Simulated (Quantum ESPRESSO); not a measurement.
# Magnetic state of TmAs from several starts

Does TmAs prefer parallel or opposed moments, or none?

Program: Quantum ESPRESSO 7.5. Level of theory: PBE with U = 6 eV on Tm f (atomic projectors); plane waves with SSSP 1.3 efficiency PBE potentials, no spin-orbit coupling. Results are calculated unless marked as measured.

Report form: the programs' logs are mostly left out.

### Step 1. The starting structure

It takes space group Fm-3m (No. 225, cubic). Conventional cell: a = 5.711 Å, b = 5.711 Å, c = 5.711 Å, α = 90.00°, β = 90.00°, γ = 90.00°. Nearest to Tm lie 6 As at 2.86 Å. Nearest to As lie 6 Tm at 2.86 Å. Farther neighbours are not listed.

Coordinates:

```cif
data_structure
_symmetry_space_group_name_H-M 'Fm-3m'
_symmetry_Int_Tables_number 225
_cell_length_a 5.7110
_cell_length_b 5.7110
_cell_length_c 5.7110
_cell_angle_alpha 90.000
_cell_angle_beta 90.000
_cell_angle_gamma 90.000
_cell_volume 186.27
loop_
_atom_site_label
_atom_site_type_symbol
_atom_site_symmetry_multiplicity
_atom_site_Wyckoff_symbol
_atom_site_fract_x
_atom_site_fract_y
_atom_site_fract_z
_atom_site_occupancy
Tm1 Tm 4 a 0.00000 0.00000 0.00000 1
As1 As 4 b 0.50000 0.00000 0.00000 1
```

The cell comes from the Crystallography Open Database.

### Step 2. Run 1, typed as ferro +

The signs are those of the starting moments on the seeded atoms, the atoms that are given a moment.

pw.in reads:

```
&CONTROL
  calculation = 'scf'
  prefix = 'pwscf'
  outdir = './tmp'
  pseudo_dir = './pseudo'
  disk_io = 'nowf'
/
&SYSTEM
  ibrav = 0
  nat = 2
  ntyp = 2
  ecutwfc = 75
  ecutrho = 600
  nbnd = 22
  occupations = 'smearing'
  smearing = 'fd'
  degauss = 0.00734986
  nspin = 2
  starting_magnetization(1) = 0.087
  starting_magnetization(2) = 0
/
&ELECTRONS
  conv_thr = 2d-07
  electron_maxstep = 150
  mixing_beta = 0.3
  mixing_mode = 'TF'
/
ATOMIC_SPECIES
Tm    168.9342 Tm.paw.z_23.atompaw.wentzcovitch.v1.2.upf
As     74.9216 As.pbe-n-rrkjus_psl.0.2.UPF
CELL_PARAMETERS bohr
   0.0000000000    5.3961129489    5.3961129489
   5.3961129489    0.0000000000    5.3961129489
   5.3961129489    5.3961129489    0.0000000000
ATOMIC_POSITIONS crystal
Tm      0.0000000000    0.0000000000    0.0000000000
As      0.5000000000    0.5000000000    0.5000000000
K_POINTS automatic
8 8 8 0 0 0
HUBBARD {atomic}
U Tm-4f 6.0000
```

Launch:

```sh
$ OMP_NUM_THREADS=1 mpirun -n 4 pw.x -nk 4 -in pw.in > pw.out
```

Elapsed: 40 s, on 4 MPI ranks of AMD EPYC 9R45, shared host; peak memory 1.2 GiB; 2.6 min of CPU time.

Spin moment in the atom's sphere by atom:

```tsv
atom	spin moment in the atom's sphere (μB)
Tm1	1.32
As2	0.06
```

This step gave:

| Property | Result |
| --- | --- |
| smearing term TS | 0.2734 eV |
| magnetization | 1.425 μB |
| absolute magnetization | 1.425 μB |
| final state | ferromagnetic |

### Step 3. Run 2, typed as antiferro q=(0,0,1/2) +−

The cell is doubled to 4 atoms to hold this order. The wavevector q is in fractions of the reciprocal vectors of the crystal's primitive cell, as the cells of these inputs are built from it; moments change sign between cells as cos(2π q·R).

pw.in reads:

```
&CONTROL
  calculation = 'scf'
  prefix = 'pwscf'
  outdir = './tmp'
  pseudo_dir = './pseudo'
  disk_io = 'nowf'
/
&SYSTEM
  ibrav = 0
  nat = 4
  ntyp = 3
  ecutwfc = 75
  ecutrho = 600
  nbnd = 37
  occupations = 'smearing'
  smearing = 'fd'
  degauss = 0.00734986
  nspin = 2
  starting_magnetization(1) = 0.087
  starting_magnetization(2) = -0.087
  starting_magnetization(3) = 0
/
&ELECTRONS
  conv_thr = 4d-07
  electron_maxstep = 150
  mixing_beta = 0.3
  mixing_mode = 'TF'
/
ATOMIC_SPECIES
Tm1   168.9342 Tm.paw.z_23.atompaw.wentzcovitch.v1.2.upf
Tm2   168.9342 Tm.paw.z_23.atompaw.wentzcovitch.v1.2.upf
As     74.9216 As.pbe-n-rrkjus_psl.0.2.UPF
CELL_PARAMETERS bohr
   0.0000000000    5.3961129489    5.3961129489
   5.3961129489    0.0000000000    5.3961129489
  10.7922258977   10.7922258977    0.0000000000
ATOMIC_POSITIONS crystal
Tm1     0.0000000000    0.0000000000    0.0000000000
Tm2     0.0000000000    0.0000000000    0.5000000000
As      0.5000000000    0.5000000000    0.2500000000
As      0.5000000000    0.5000000000    0.7500000000
K_POINTS automatic
8 8 4 0 0 0
HUBBARD {atomic}
U Tm1-4f 6.0000
U Tm2-4f 6.0000
```

Wall time 8 min (4 MPI ranks); peak memory 2.5 GiB.

Spin moment in the atom's sphere by atom:

```tsv
atom	spin moment in the atom's sphere (μB)
Tm1	1.94
Tm2	-1.94
As3	0.00
As4	0.00
```

Numbers from this step:

```yaml
smearing_term_ts: 0.04539 eV
magnetization: 0 μB
absolute_magnetization: 3.943 μB
final_state: antiferromagnetic
```

### Step 4. Run 3, typed as antiferro q=(0,1/2,1/2) +−

This order needs a doubled cell of 4 atoms.

pw.in: that of step 3 with these lines changed.

```diff
@@ -34,11 +34,11 @@
    0.0000000000    5.3961129489    5.3961129489
-   5.3961129489    0.0000000000    5.3961129489
-  10.7922258977   10.7922258977    0.0000000000
+  10.7922258977    0.0000000000   10.7922258977
+  10.7922258977    5.3961129489    5.3961129489
 ATOMIC_POSITIONS crystal
 Tm1     0.0000000000    0.0000000000    0.0000000000
-Tm2     0.0000000000    0.0000000000    0.5000000000
-As      0.5000000000    0.5000000000    0.2500000000
-As      0.5000000000    0.5000000000    0.7500000000
+Tm2     0.0000000000    0.5000000000    0.0000000000
+As      0.5000000000    0.0000000000    0.5000000000
+As      0.5000000000    0.5000000000    0.5000000000
 K_POINTS automatic
-8 8 4 0 0 0
+8 4 8 0 0 0
 HUBBARD {atomic}
```

Run time: 7.1 min. Hardware: 4 MPI ranks; peak memory 2.6 GiB.

Spin moment in the atom's sphere by atom:

```tsv
atom	spin moment in the atom's sphere (μB)
Tm1	1.45
Tm2	-1.99
As3	0.02
As4	0.04
```

Read from the output:

* smearing term TS: 0.2204 eV
* magnetization: -0.455 μB
* absolute magnetization: 3.556 μB
* final state: ferrimagnetic

### Step 5. Start 4: no spin polarisation

pw.in reads:

```
&CONTROL
  calculation = 'scf'
  prefix = 'pwscf'
  outdir = './tmp'
  pseudo_dir = './pseudo'
  disk_io = 'nowf'
/
&SYSTEM
  ibrav = 0
  nat = 2
  ntyp = 2
  ecutwfc = 75
  ecutrho = 600
  nbnd = 21
  occupations = 'smearing'
  smearing = 'fd'
  degauss = 0.00734986
/
&ELECTRONS
  conv_thr = 2d-07
  electron_maxstep = 150
  mixing_beta = 0.3
  mixing_mode = 'TF'
/
ATOMIC_SPECIES
Tm    168.9342 Tm.paw.z_23.atompaw.wentzcovitch.v1.2.upf
As     74.9216 As.pbe-n-rrkjus_psl.0.2.UPF
CELL_PARAMETERS bohr
   0.0000000000    5.3961129489    5.3961129489
   5.3961129489    0.0000000000    5.3961129489
   5.3961129489    5.3961129489    0.0000000000
ATOMIC_POSITIONS crystal
Tm      0.0000000000    0.0000000000    0.0000000000
As      0.5000000000    0.5000000000    0.5000000000
K_POINTS automatic
8 8 8 0 0 0
HUBBARD {atomic}
U Tm-4f 6.0000
```

Run time: 2.1 min. Hardware: 4 MPI ranks; peak memory 1.1 GiB.

Residual by cycle:

cycle, log10 residual and a bar from the least value:
```
        1        1.4 ##############################
       15       -1.2 #########
       28       -0.9 ############
       42       -2.3 #
       55       -2.4 
       69       -2.0 ###
       82       -2.1 ##
       96       -2.3 
      109       -1.7 #####
      123       -2.0 ###
      136       -0.6 ##############
      150       -1.0 ###########
```

After 150 cycles the residual stands at 0.097, against 0.069 at cycle 76 and a least value of 0.0035. The cap of 150 cycles in the input ended the loop.

### Step 6. Ranking

An order is kept where moments of 0.15 μB or more survive with the typed signs; meshes match where a doubled cell samples the same k points as the first cell.

Ferrimagnetic means that a moment over 0.15 μB on a transition or rare-earth metal, induced ones included, opposes the net moment. Orders:

```tsv
start	final state	typed order kept	energy over the lowest (meV a seeded atom)	largest site moment (μB)	net moment (μB a cell of the first run)	mesh matched	CPU time (s)
ferro +	ferromagnetic	yes	2651	1.324	1.425	yes	158.9
antiferro q=(0,0,1/2) +-	antiferromagnetic	yes	0	1.944	0	yes	1920
antiferro q=(0,1/2,1/2) +-	ferrimagnetic	yes	1102	1.99	0.2273	yes	1694
```

### Step 7. Fillings of the first corrected shells

```tsv
start	type	spin	occupation numbers
ferro +	Tm	up	0.992 0.992 0.992 0.997 0.997 0.997 0.998
ferro +	Tm	down	0.805 0.812 0.812 0.812 0.818 0.818 0.818
antiferro q=(0,0,1/2) +-	Tm1	up	1.000 1.000 1.000 1.000 1.000 1.000 1.000
antiferro q=(0,0,1/2) +-	Tm1	down	0.044 0.044 0.999 0.999 1.000 1.000 1.000
antiferro q=(0,0,1/2) +-	Tm2	up	0.044 0.044 0.999 0.999 1.000 1.000 1.000
antiferro q=(0,0,1/2) +-	Tm2	down	1.000 1.000 1.000 1.000 1.000 1.000 1.000
antiferro q=(0,1/2,1/2) +-	Tm1	up	0.990 0.995 0.995 0.998 0.999 0.999 0.999
antiferro q=(0,1/2,1/2) +-	Tm1	down	0.464 0.464 0.682 0.976 0.991 0.991 0.997
antiferro q=(0,1/2,1/2) +-	Tm2	up	0.016 0.016 0.999 0.999 1.000 1.000 1.000
antiferro q=(0,1/2,1/2) +-	Tm2	down	1.000 1.000 1.000 1.000 1.000 1.000 1.000
```

### Step 8. What came out

```json
{
 "moments, largest by run": "1.32, 1.94, 1.99 μB",
 "spread of the energies of the runs with moments": "2651 meV a seeded atom"
}
```

**Reading.** Under a U these runs seem to end in unlike orbital states: the fillings of their corrected shells differ, or their energies lie too far apart for exchange alone. The differences are then no exchange energies, and the ranking says little of the magnetic order. Seeding all runs from one set of occupation matrices is the usual remedy. Open 4f shells have many stationary orbital fillings, so the state need not be the lowest, and spin-only moments miss the orbital part. Energies are free energies at an electronic temperature of 1160 K, which lowers moments and differences where the moments are itinerant.

[Logs and program files are shortened in this print: banners, set-up blocks, solver, clock and traceback lines can be left out without a mark of their own.]

[Logs are printed without paths, hosts, clocks, repeated set-up lines and the standing remarks that a program may print on its own settings, such as how far it seeks lower states.]

[Hosts, paths, dates, database ids (printed as entryN), source tags and the programs' standing remarks are cut or masked in the printed files.]

[Where a cell is said to come from a database of computed structures, the database is the Materials Project.]
